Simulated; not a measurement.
# Preparing CsCaBr3 (Pm-3m) as a host crystal, part 2 of 3

Before any defect goes in: CsCaBr3 (Pm-3m) at rest, and how it screens a charge.

Plane-wave PAW DFPT, PBEsol; dielectric tensors, Born charges and zone-centre modes of the host (the session's first sound run).

So far, mean electronic dielectric tensor: step 2 (dielectric tensors of the host) 3.15.

### 4. Defect free supercell relaxed from displaced atoms

This step: plane-wave PAW DFT, PBEsol; relaxation of the defect-free supercell from random displacements, a test of the host's stability.

Input file pristine.rattled/input.yaml:

```yaml
crystal:
  lattice:
    - [11.2754948122, 0.0, 0.0]
    - [0.0, 11.2754948122, 0.0]
    - [0.0, 0.0, 11.2754948122]
  atoms:
    - { symbol: Cs, position: [0.0, 0.0, 0.0] }
    - { symbol: Ca, position: [0.25, 0.25, 0.25] }
    - { symbol: Br, position: [0.25, 0.0, 0.25] }
    - { symbol: Br, position: [0.0, 0.25, 0.25] }
    - { symbol: Br, position: [0.25, 0.25, 0.0] }
    - { symbol: Cs, position: [0.0, 0.0, 0.5] }
    - { symbol: Ca, position: [0.25, 0.25, 0.75] }
    - { symbol: Br, position: [0.25, 0.0, 0.75] }
    - { symbol: Br, position: [0.0, 0.25, 0.75] }
    - { symbol: Br, position: [0.25, 0.25, 0.5] }
    - { symbol: Cs, position: [0.0, 0.5, 0.0] }
    - { symbol: Ca, position: [0.25, 0.75, 0.25] }
    - { symbol: Br, position: [0.25, 0.5, 0.25] }
    - { symbol: Br, position: [0.0, 0.75, 0.25] }
    - { symbol: Br, position: [0.25, 0.75, 0.0] }
    - { symbol: Cs, position: [0.0, 0.5, 0.5] }
    - { symbol: Ca, position: [0.25, 0.75, 0.75] }
    - { symbol: Br, position: [0.25, 0.5, 0.75] }
    - { symbol: Br, position: [0.0, 0.75, 0.75] }
    - { symbol: Br, position: [0.25, 0.75, 0.5] }
    - { symbol: Cs, position: [0.5, 0.0, 0.0] }
    - { symbol: Ca, position: [0.75, 0.25, 0.25] }
    - { symbol: Br, position: [0.75, 0.0, 0.25] }
    - { symbol: Br, position: [0.5, 0.25, 0.25] }
    - { symbol: Br, position: [0.75, 0.25, 0.0] }
    - { symbol: Cs, position: [0.5, 0.0, 0.5] }
    - { symbol: Ca, position: [0.75, 0.25, 0.75] }
    - { symbol: Br, position: [0.75, 0.0, 0.75] }
    - { symbol: Br, position: [0.5, 0.25, 0.75] }
    - { symbol: Br, position: [0.75, 0.25, 0.5] }
    - { symbol: Cs, position: [0.5, 0.5, 0.0] }
    - { symbol: Ca, position: [0.75, 0.75, 0.25] }
    - { symbol: Br, position: [0.75, 0.5, 0.25] }
    - { symbol: Br, position: [0.5, 0.75, 0.25] }
    - { symbol: Br, position: [0.75, 0.75, 0.0] }
    - { symbol: Cs, position: [0.5, 0.5, 0.5] }
    - { symbol: Ca, position: [0.75, 0.75, 0.75] }
    - { symbol: Br, position: [0.75, 0.5, 0.75] }
    - { symbol: Br, position: [0.5, 0.75, 0.75] }
    - { symbol: Br, position: [0.75, 0.75, 0.5] }
basis:
  ecutwfc: 420
  xc_grid: 2
hamiltonian:
  xc: pbesol
kpoints:
  mp_grid: { grid: [1, 1, 1] }
scf:
  occupations: { method: fermi_dirac, width: 0.01 }
  max_iter: 100
  lower_state_search: "off"
output:
  forces: true
relax:
  f_tol: 0.015
  max_steps: 120
  random_displacement: { amplitude: 0.06, seed: 268 }
checkpoint:
  write: "../pristine.rattled.run"
  compress: false
  write_wavefunctions: false
  write_every: 100000
```

Started as:

```console
$ dft run input.yaml --threads 4 --pin off --max-ram 9420MiB --backend cpu --events-out ev --progress --plain --runs-dir out
```

Numbers of over 12 decimals in the logs are rounded to 6 here.

The log of the run:

```text
[...]
Crystal: 40 atoms, lattice volume = 1433.530 Å³
Basis set: ecut = 420 eV, 28113 PW (Γ), exchange–correlation on 160×160×160 points (8 copies of the dense FFT grid, shifted against one another)
Bands: 200, of which v1, the nominal top of the filled ones, is band 160 counted from 1 (159 counted from 0)
Symmetry: 1 space group operations
k-points: 1
[...]
SCF iter   1: F=—  HF=-124790.047279 eV  |F-HF|=—  |Δ(HF+E_count)|=         —  Δρ=1.67e-3  dr2=4.61e-2  ethr=1.77e-3  ⟨swp⟩=13.0  Hψ=1256  notcnv=0  defer=7
[...]
SCF iter   6: F=-124790.032774 eV  HF=-124790.032774 eV  |F-HF|=3.37e-7  |Δ(HF+E_count)|=   4.21e-6  Δρ=3.03e-6  dr2=2.44e-7  ethr=6.81e-10  ⟨swp⟩=2.0  Hψ=674  notcnv=0
SCF 1 converged in 6 iterations: F = -124790.032774 eV  dr2 = 2.44e-7
[...]
relax step   1: F+E_penalty+E_count = -124790.03277425 eV  Δ(F+E_penalty+E_count) = +0.000e0 eV  max|allowed force component| = 3.877e-1 eV/Å  Δτ_max = 0.0000 Å  (6 SCF iters, dr2 threshold 5.63e-6 eV, accepted)
[... the SCF cycles and remarks between the steps are left out from here to the last step ...]
relax step   2: F+E_penalty+E_count = -124790.21408847 eV  Δ(F+E_penalty+E_count) = -1.813e-1 eV  max|allowed force component| = 1.070e-1 eV/Å  Δτ_max = 0.0761 Å  (5 SCF iters, dr2 threshold 9.40e-6 eV, accepted)
relax step   3: F+E_penalty+E_count = -124790.25756548 eV  Δ(F+E_penalty+E_count) = -4.348e-2 eV  max|allowed force component| = 4.076e-2 eV/Å  Δτ_max = 0.2000 Å  (6 SCF iters, dr2 threshold 7.15e-7 eV, accepted)
relax step   4: F+E_penalty+E_count = -124790.29902488 eV  Δ(F+E_penalty+E_count) = -4.146e-2 eV  max|allowed force component| = 1.048e-1 eV/Å  Δτ_max = 0.1970 Å  (7 SCF iters, accepted)
relax step   5: F+E_penalty+E_count = -124790.35792838 eV  Δ(F+E_penalty+E_count) = -5.890e-2 eV  max|allowed force component| = 1.957e-1 eV/Å  Δτ_max = 0.1931 Å  (6 SCF iters, dr2 threshold 1.59e-6 eV, accepted)
relax step   6: F+E_penalty+E_count = -124790.47992902 eV  Δ(F+E_penalty+E_count) = -1.220e-1 eV  max|allowed force component| = 3.538e-2 eV/Å  Δτ_max = 0.2000 Å  (5 SCF iters, dr2 threshold 3.83e-5 eV, accepted)
relax step   7: F+E_penalty+E_count = -124790.47993220 eV  Δ(F+E_penalty+E_count) = -3.188e-6 eV  max|allowed force component| = 3.515e-2 eV/Å  Δτ_max = 0.0000 Å  (4 SCF iters, accepted)
relax step   8: F+E_penalty+E_count = -124790.52217914 eV  Δ(F+E_penalty+E_count) = -4.225e-2 eV  max|allowed force component| = 1.879e-2 eV/Å  Δτ_max = 0.2000 Å  (7 SCF iters, accepted)
relax step   9: F+E_penalty+E_count = -124790.53372803 eV  Δ(F+E_penalty+E_count) = -1.155e-2 eV  max|allowed force component| = 8.469e-2 eV/Å  Δτ_max = 0.1950 Å  (7 SCF iters, accepted)
relax step  10: F+E_penalty+E_count = -124790.54016934 eV  Δ(F+E_penalty+E_count) = -6.441e-3 eV  max|allowed force component| = 6.397e-2 eV/Å  Δτ_max = 0.0967 Å  (5 SCF iters, dr2 threshold 2.05e-6 eV, accepted)
relax step  11: F+E_penalty+E_count = -124790.58723053 eV  Δ(F+E_penalty+E_count) = -4.706e-2 eV  max|allowed force component| = 1.702e-2 eV/Å  Δτ_max = 0.2000 Å  (6 SCF iters, dr2 threshold 2.33e-6 eV, accepted)
relax step  12: F+E_penalty+E_count = -124790.57051309 eV  Δ(F+E_penalty+E_count) = +1.672e-2 eV  max|allowed force component| = 7.714e-2 eV/Å  Δτ_max = 0.1951 Å  (7 SCF iters, rejected (line search))
relax step  13: F+E_penalty+E_count = -124790.59760667 eV  Δ(F+E_penalty+E_count) = -1.038e-2 eV  max|allowed force component| = 8.546e-3 eV/Å  Δτ_max = 0.0726 Å  (7 SCF iters, accepted)
relax step  14: F+E_penalty+E_count = -124790.59778911 eV  Δ(F+E_penalty+E_count) = -1.824e-4 eV  max|allowed force component| = 2.217e-2 eV/Å  Δτ_max = 0.0701 Å  (6 SCF iters, accepted)
SCF iter   1: F=—  HF=-124790.601724 eV  |F-HF|=—  |Δ(HF+E_count)|=         —  Δρ=3.25e-4  dr2=2.64e-3  ethr=7.12e-6  ⟨swp⟩=4.0  Hψ=430  notcnv=0  defer=33
[...]
SCF iter   5: F=-124790.599480 eV  HF=-124790.599480 eV  |F-HF|=8.07e-8  |Δ(HF+E_count)|=   5.59e-7  Δρ=2.17e-6  dr2=7.53e-8  ethr=3.13e-11  ⟨swp⟩=5.0  Hψ=772  notcnv=0
SCF 15 converged in 5 iterations: F = -124790.599480 eV  dr2 = 7.53e-8
relax step  15: F+E_penalty+E_count = -124790.59947996 eV  Δ(F+E_penalty+E_count) = -1.691e-3 eV  max|allowed force component| = 2.367e-3 eV/Å  Δτ_max = 0.0262 Å  (5 SCF iters, accepted)
SCF converged after 5 iterations
Free energy (F): -124790.599480 eV
[...]
Internal energy: -124790.599480 eV  (E = F + TS)
E sigma→0 (E₀):  -124790.599480 eV
Fermi energy:    4.571366 eV
[...]
--- Forces (eV/Å), atoms counted from 1 ---
  atom   1  Cs    -0.00146252     0.00014327    -0.00005809
  atom   2  Ca     0.00012908    -0.00001338    -0.00038498
  atom   3  Br     0.00022157     0.00012933     0.00099435
  atom   4  Br     0.00043634     0.00005027    -0.00074828
  atom   5  Br     0.00236640    -0.00057159    -0.00001495
  atom   6  Cs     0.00156734    -0.00014774     0.00003975
  atom   7  Ca     0.00006805    -0.00009843     0.00042833
  atom   8  Br    -0.00004645     0.00014331    -0.00098891
  atom   9  Br     0.00040977     0.00044024     0.00069394
  atom  10  Br    -0.00001670     0.00196002    -0.00011656
  atom  11  Cs    -0.00010046     0.00027176     0.00000444
  atom  12  Ca    -0.00014971     0.00000688    -0.00027324
  atom  13  Br     0.00072907     0.00021326    -0.00135420
  atom  14  Br    -0.00050349     0.00005733    -0.00017888
  atom  15  Br    -0.00002313     0.00115245    -0.00002034
  atom  16  Cs     0.00038065    -0.00058182     0.00001924
  atom  17  Ca    -0.00009264     0.00002159     0.00024553
  atom  18  Br     0.00081187     0.00036117     0.00135875
  atom  19  Br    -0.00036121    -0.00025887     0.00027225
  atom  20  Br     0.00018566     0.00003830     0.00004102
  atom  21  Cs    -0.00091293     0.00077607    -0.00008038
  atom  22  Ca     0.00006330    -0.00013777     0.00022425
  atom  23  Br    -0.00038598    -0.00029432    -0.00085666
  atom  24  Br     0.00048915    -0.00004270     0.00068047
  atom  25  Br    -0.00079650     0.00029040     0.00000853
  atom  26  Cs     0.00048392    -0.00065742     0.00011785
  atom  27  Ca    -0.00004655    -0.00031122    -0.00024587
  atom  28  Br    -0.00011356    -0.00041277     0.00088032
  atom  29  Br     0.00050889    -0.00015505    -0.00085742
  atom  30  Br     0.00094420    -0.00144272     0.00001603
  atom  31  Cs    -0.00041108     0.00015715    -0.00010945
  atom  32  Ca    -0.00018194    -0.00008256     0.00044072
  atom  33  Br    -0.00096031    -0.00003412     0.00124911
  atom  34  Br    -0.00031860     0.00002496     0.00009104
  atom  35  Br    -0.00040712    -0.00192913     0.00009225
  atom  36  Cs     0.00071615    -0.00021055    -0.00000043
  atom  37  Ca    -0.00006706    -0.00010494    -0.00048331
  atom  38  Br    -0.00104162    -0.00014001    -0.00112020
  atom  39  Br    -0.00032583     0.00029391    -0.00010093
  atom  40  Br    -0.00180765     0.00103651     0.00009990
  max |Σ_I F_I| component: 5.89e-5 eV/Å
--- Relaxed structure (15 steps of the walk, 14 accepted, 0 SCFs on fresh bases) ---
  F+E_penalty+E_count = -124790.59947996 eV   max|allowed force component| = 2.367e-3 eV/Å
  atoms:
    - { symbol: Cs, position: [0.024408, -0.014769, -8.896475675144197e-5] }
    - { symbol: Ca, position: [0.249294, 0.250315, 0.250014] }
    - { symbol: Br, position: [0.284271, 0.000307, 0.220421] }
    - { symbol: Br, position: [-0.000693, 0.215728, 0.221254] }
    - { symbol: Br, position: [0.274692, 0.280561, -0.000105] }
    - { symbol: Cs, position: [-0.025400, 0.016000, 0.499871] }
    - { symbol: Ca, position: [0.249297, 0.250308, 0.749774] }
    - { symbol: Br, position: [0.284346, 0.000302, 0.779349] }
    - { symbol: Br, position: [-0.000692, 0.215637, 0.778525] }
    - { symbol: Br, position: [0.223170, 0.219281, 0.499895] }
    - { symbol: Cs, position: [0.014841, 0.476571, -0.000113] }
    - { symbol: Ca, position: [0.249706, 0.750335, 0.249926] }
    - { symbol: Br, position: [0.214963, 0.500352, 0.279356] }
    - { symbol: Br, position: [-0.000278, 0.785157, 0.279006] }
    - { symbol: Br, position: [0.219695, 0.723608, -0.000111] }
    - { symbol: Cs, position: [-0.015977, 0.524402, 0.499875] }
    - { symbol: Ca, position: [0.249696, 0.750335, 0.749850] }
    - { symbol: Br, position: [0.214900, 0.500345, 0.720432] }
    - { symbol: Br, position: [-0.000288, 0.785231, 0.720767] }
    - { symbol: Br, position: [0.280180, 0.776456, 0.499887] }
    - { symbol: Cs, position: [0.515293, -0.023476, -9.851426278457412e-5] }
    - { symbol: Ca, position: [0.749327, 0.250601, 0.249850] }
    - { symbol: Br, position: [0.714824, 0.000620, 0.279301] }
    - { symbol: Br, position: [0.499243, 0.285111, 0.278589] }
    - { symbol: Br, position: [0.719375, 0.224320, -0.000111] }
    - { symbol: Cs, position: [0.483940, 0.024354, 0.499862] }
    - { symbol: Ca, position: [0.749334, 0.250607, 0.749926] }
    - { symbol: Br, position: [0.714739, 0.000628, 0.720466] }
    - { symbol: Br, position: [0.499244, 0.285166, 0.721230] }
    - { symbol: Br, position: [0.778752, 0.277486, 0.499887] }
    - { symbol: Cs, position: [0.522752, 0.484805, -8.987562403425166e-5] }
    - { symbol: Ca, position: [0.749737, 0.750599, 0.249765] }
    - { symbol: Br, position: [0.784085, 0.500562, 0.220445] }
    - { symbol: Br, position: [0.499789, 0.715833, 0.220737] }
    - { symbol: Br, position: [0.776286, 0.781591, -0.000121] }
    - { symbol: Cs, position: [0.476205, 0.515795, 0.499894] }
    - { symbol: Ca, position: [0.749723, 0.750610, 0.749994] }
    - { symbol: Br, position: [0.784139, 0.500570, 0.779292] }
    - { symbol: Br, position: [0.499781, 0.715752, 0.779030] }
    - { symbol: Br, position: [0.723870, 0.720311, 0.499877] }
```

Wall time 66 s (4 threads of Arm Neoverse V1, shared host); peak memory 1.3 GiB.

Relaxation path:

```csv
step,energy less that of the first step (eV),largest force component (eV/Å)
1,0.0000,0.3877
2,-0.1813,0.1070
3,-0.2248,0.0408
4,-0.2663,0.1048
5,-0.3252,0.1957
6,-0.4472,0.0354
7,-0.4472,0.0352
8,-0.4894,0.0188
9,-0.5010,0.0847
10,-0.5074,0.0640
11,-0.5545,0.0170
12,-0.5377,0.0771
13,-0.5648,0.0085
14,-0.5650,0.0222
15,-0.5667,0.0024
```

Relaxation step 12 was tried and not accepted.

The atoms that moved most (Å, from the sites as typed, ahead of the random displacement, the mean shift of all atoms taken out):

```csv
atom,dx,dy,dz,length
Br8,0.393,-0.002,0.332,0.514
Br3,0.392,-0.002,-0.332,0.514
Br28,-0.392,0.002,-0.332,0.514
Br23,-0.391,0.002,0.332,0.513
Br18,-0.390,-0.001,-0.332,0.512
Br38,0.390,0.001,0.332,0.512
Br13,-0.390,-0.001,0.332,0.512
Br33,0.390,0.001,-0.332,0.512
```

Final coordinates:

```xyz
40
Lattice="11.2755 0.0000 0.0000 0.0000 11.2755 0.0000 0.0000 0.0000 11.2755" Properties=species:S:1:pos:R:3 pbc="T T T"
Cs    0.2752   -0.1665   -0.0010
Ca    2.8109    2.8224    2.8190
Br    3.2053    0.0035    2.4854
Br   -0.0078    2.4324    2.4947
Br    3.0973    3.1635   -0.0012
Cs   -0.2864    0.1804    5.6363
Ca    2.8109    2.8224    8.4541
Br    3.2061    0.0034    8.7875
Br   -0.0078    2.4314    8.7783
Br    2.5163    2.4725    5.6366
Cs    0.1673    5.3736   -0.0013
Ca    2.8156    8.4604    2.8180
Br    2.4238    5.6417    3.1499
Br   -0.0031    8.8530    3.1459
Br    2.4772    8.1590   -0.0013
Cs   -0.1801    5.9129    5.6363
Ca    2.8154    8.4604    8.4549
Br    2.4231    5.6416    8.1232
Br   -0.0032    8.8539    8.1270
Br    3.1592    8.7549    5.6365
Cs    5.8102   -0.2647   -0.0011
Ca    8.4490    2.8257    2.8172
Br    8.0600    0.0070    3.1493
Br    5.6292    3.2148    3.1412
Br    8.1113    2.5293   -0.0013
Cs    5.4567    0.2746    5.6362
Ca    8.4491    2.8257    8.4558
Br    8.0590    0.0071    8.1236
Br    5.6292    3.2154    8.1322
Br    8.7808    3.1288    5.6365
Cs    5.8943    5.4664   -0.0010
Ca    8.4537    8.4634    2.8162
Br    8.8409    5.6441    2.4856
Br    5.6354    8.0714    2.4889
Br    8.7530    8.8128   -0.0014
Cs    5.3694    5.8158    5.6366
Ca    8.4535    8.4635    8.4566
Br    8.8416    5.6442    8.7869
Br    5.6353    8.0705    8.7839
Br    8.1620    8.1219    5.6364
```

The relaxation ends 14 meV an atom lower than the displaced start, with a largest force component of 0.0024 eV/Å.

### 5. Host on a dense mesh

This step: plane-wave PAW DFT, PBEsol; single point of the defect-free host, a test of the k-point sampling.

System of this step: CsCaBr3 (Pm-3m). The structure is cubic, space group Pm-3m (No. 221). Conventional cell: a = 5.638 Å, b = 5.638 Å, c = 5.638 Å, α = 90.00°, β = 90.00°, γ = 90.00°. Nearest to Cs lie 12 Br at 3.99 Å. Ca has 6 Br at 2.82 Å nearest. Nearest to Br lie 2 Ca at 2.82 Å and 4 Cs at 3.99 Å. Farther neighbours and most contacts between anions are not listed.

Input file dense/input.yaml:

```yaml
crystal:
  lattice:
    - [5.6377474061, 0.0, 0.0]
    - [0.0, 5.6377474061, 0.0]
    - [0.0, 0.0, 5.6377474061]
  atoms:
    - { symbol: Cs, position: [0.0, 0.0, 0.0] }
    - { symbol: Ca, position: [0.5, 0.5, 0.5] }
    - { symbol: Br, position: [0.5, 0.0, 0.5] }
    - { symbol: Br, position: [0.0, 0.5, 0.5] }
    - { symbol: Br, position: [0.5, 0.5, 0.0] }
basis:
  ecutwfc: 420
  xc_grid: 2
hamiltonian:
  xc: pbesol
kpoints:
  mp_grid: { grid: [5, 5, 5] }
scf:
  occupations: { method: fermi_dirac, width: 0.01 }
  max_iter: 100
  lower_state_search: "off"
checkpoint:
  write: "../dense.run"
  compress: false
  write_wavefunctions: false
  write_every: 100000
```

The log of the run:

```text
[...]
Crystal: 5 atoms, lattice volume = 179.191 Å³
Basis set: ecut = 420 eV, 3431 PW (Γ), exchange–correlation on 80×80×80 points (8 copies of the dense FFT grid, shifted against one another)
Bands: 25, of which v1, the nominal top of the filled ones, is band 20 counted from 1 (19 counted from 0)
Symmetry: 48 space group operations
[...]
k-points: 10 of 125
[...]
SCF iter   1: F=—  HF=-15598.871772 eV  |F-HF|=—  |Δ(HF+E_count)|=         —  Δρ=1.82e-3  dr2=7.16e-3  ethr=1.77e-3  ⟨swp⟩=10.6  Hψ=1575  notcnv=0
[...]
SCF iter   3: F=—  HF=-15598.871894 eV  |F-HF|=—  |Δ(HF+E_count)|=   4.28e-5  Δρ=3.84e-4  dr2=3.00e-4  ethr=6.98e-6  ⟨swp⟩=3.0  Hψ=450  notcnv=0
automatic band count: iteration 3 solves 24 bands in place of 25: the levels show a gap, and the empty bands left out lie too high to hold charge; the band table lists the bands solved (type scf.n_extra_bands for more)
SCF iter   4: F=—  HF=-15598.871826 eV  |F-HF|=—  |Δ(HF+E_count)|=   6.77e-5  Δρ=1.22e-4  dr2=2.80e-5  ethr=7.51e-7  ⟨swp⟩=2.1  Hψ=443  notcnv=0
[...]
SCF iter   7: F=-15598.871902 eV  HF=-15598.871902 eV  |F-HF|=1.20e-9  |Δ(HF+E_count)|=   6.12e-8  Δρ=1.14e-6  dr2=6.62e-9  ethr=2.50e-10  ⟨swp⟩=2.3  Hψ=483  notcnv=0
SCF 1 converged in 7 iterations: F = -15598.871902 eV  dr2 = 6.62e-9
[...]
SCF converged after 7 iterations
Free energy (F): -15598.871902 eV
[...]
Internal energy: -15598.871902 eV  (E = F + TS)
E sigma→0 (E₀):  -15598.871902 eV
Fermi energy:    4.629210 eV
[...]
```

The job ended after 0.86 s (4 threads; peak memory 0.46 GiB; 2.9 s of CPU time).

(Part 2 of 3 ends here.)

[Logs are printed without paths, hosts, clocks, repeated set-up lines and the standing remarks that a program may print on its own settings, such as how far it seeks lower states.]

[Hosts, paths, dates, database ids (printed as entryN), source tags and the programs' standing remarks are cut or masked in the printed files.]

[Runs of the host that timed out are not shown.]

[For some hosts the program warned that the k-mesh of the response run may be too coarse for force constants and the static dielectric constant; such warnings are not always shown.]
